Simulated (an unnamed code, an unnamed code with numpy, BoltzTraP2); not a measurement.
## BN: hole mobility, acoustic against temperature, fitted and tested on a withheld row

System: BN, 1 B and 1 N in the cell, space group F-43m. Cell as run: a = 2.564, b = 2.564, c = 2.564 Å, angles 60.0, 60.0, 60.0°, 2 atoms. From the study “BN: polar coupling, polarons and model mobilities”.

Method: DFT LDA, scalar-relativistic, plane waves, PAW (unnamed code). Settings shared by all rows: cutoff 420 eV. The relaxation-time mobilities include in-scattering, computed again from the inputs after a first pass without it. The continuum model cannot tell whether a carrier traps itself on a few atoms, as holes do in many halides and oxides. Two models stand side by side: the polaron model dresses the carrier and counts polar modes alone, while the relaxation-time model keeps the bare mass and adds acoustic and impurity scattering, so their mobilities need not agree. Hellwarth's formula also reads low where kT is well under the phonon energy, by about 3kT/2ħω. These are closed-form models on parabolic, isotropic bands, good for trends.

Models at n = N_ionised = 1e16 cm^-3; no intervalley or optical deformation scattering.

Results; the value marked ? is withheld:

```csv
temperature (K),"hole mobility, acoustic (cm²/Vs)"
100,15000
150,8180
200,5310
300,?
400,1880
500,1340
700,811
```

**Question.** What hole mobility, acoustic should the row at temperature = 300 K hold? Fit a suitable law to the other rows.

**Law.** Phonon-limited mobilities often follow a power of the temperature over a limited range, a straight line of ln μ against ln T. Only rows from 200 K up are used. In symbols, ln μ = c0 + c1 ln T, with hole mobility, acoustic in cm²/Vs.

**Fit.** Least squares on 4 rows: the means are 6.01388 for ln T and 7.50375 for ln μ; the sums about the means are Sxx = 0.841449 and Sxy = -1.26259. So c1 = Sxy/Sxx = -1.5005 and c0 = 7.50375 − c1 × 6.01388 = 16.528.

```
temperature (K)    ln T    ln μ  computed     fit  computed − fit
            200  5.2983  8.5773      5310  5312.9            -2.9
            400  5.9915  7.5390      1880  1877.6             2.4
            500  6.2146  7.2004      1340  1343.4            -3.4
            700  6.5511  6.6983       811   810.8             0.2
```

The exponent is c1 = -1.5, so μ goes as T^-1.5 over this range. This recovers the T^(−3/2) law that the deformation-potential formula has built in.

**Prediction.** At temperature = 300 K, ln T = 5.7038, the fit gives ln μ = 7.9694, so the law predicts 2891.3 cm²/Vs. The computed value is 2890 cm²/Vs, 1.3 below the prediction (under 0.1 % of it). The row lies between fitted rows, so this is an interpolation.

Measured cost of this study's runs, whether or not they are used above (LDA, BN, 2 atoms), all on 4 threads of Arm Neoverse V2, shared host:

| program | run | k-mesh | cutoff | dense mesh | runs | wall time |
| --- | --- | --- | --- | --- | --- | --- |
| unnamed code | SCF | 8×8×8 | 420 eV | – | 1 | 0.66 s |
| unnamed code | SCF | 12×12×12 | 420 eV | – | 1 | 0.36 s |
| unnamed code | SCF, dense-mesh levels and bands, from a saved state | 12×12×12 | 420 eV | 24×24×24 | 1 | 1.2 s |
| unnamed code | SCF and states at listed k-points, from a saved state | 12×12×12 | 420 eV | – | 1 | 0.6 s |
| BoltzTraP2 | BoltzTraP2 interpolation and integration | – | – | 24×24×24 | 1 | 6.9 s |
| unnamed code | SCF and states at listed k-points | 8×8×8 | 420 eV | – | 4 | 0.27 to 0.39 s each |
| unnamed code | relaxation of atoms and states at listed k-points | 8×8×8 | 420 eV | – | 2 | 0.72 to 0.93 s each |
| unnamed code | DFPT phonons | 12×12×12 | 420 eV | – | 1 | 2.8 s |

[Launcher and loader lines and one remark on files are left out of these logs.]

[Logs are printed without paths, hosts, clocks, repeated set-up lines and the standing remarks that a program may print on its own settings, such as how far it seeks lower states.]

[Hosts, paths, dates, database ids (printed as entryN), source tags and the programs' standing remarks are cut or masked in the printed files.]
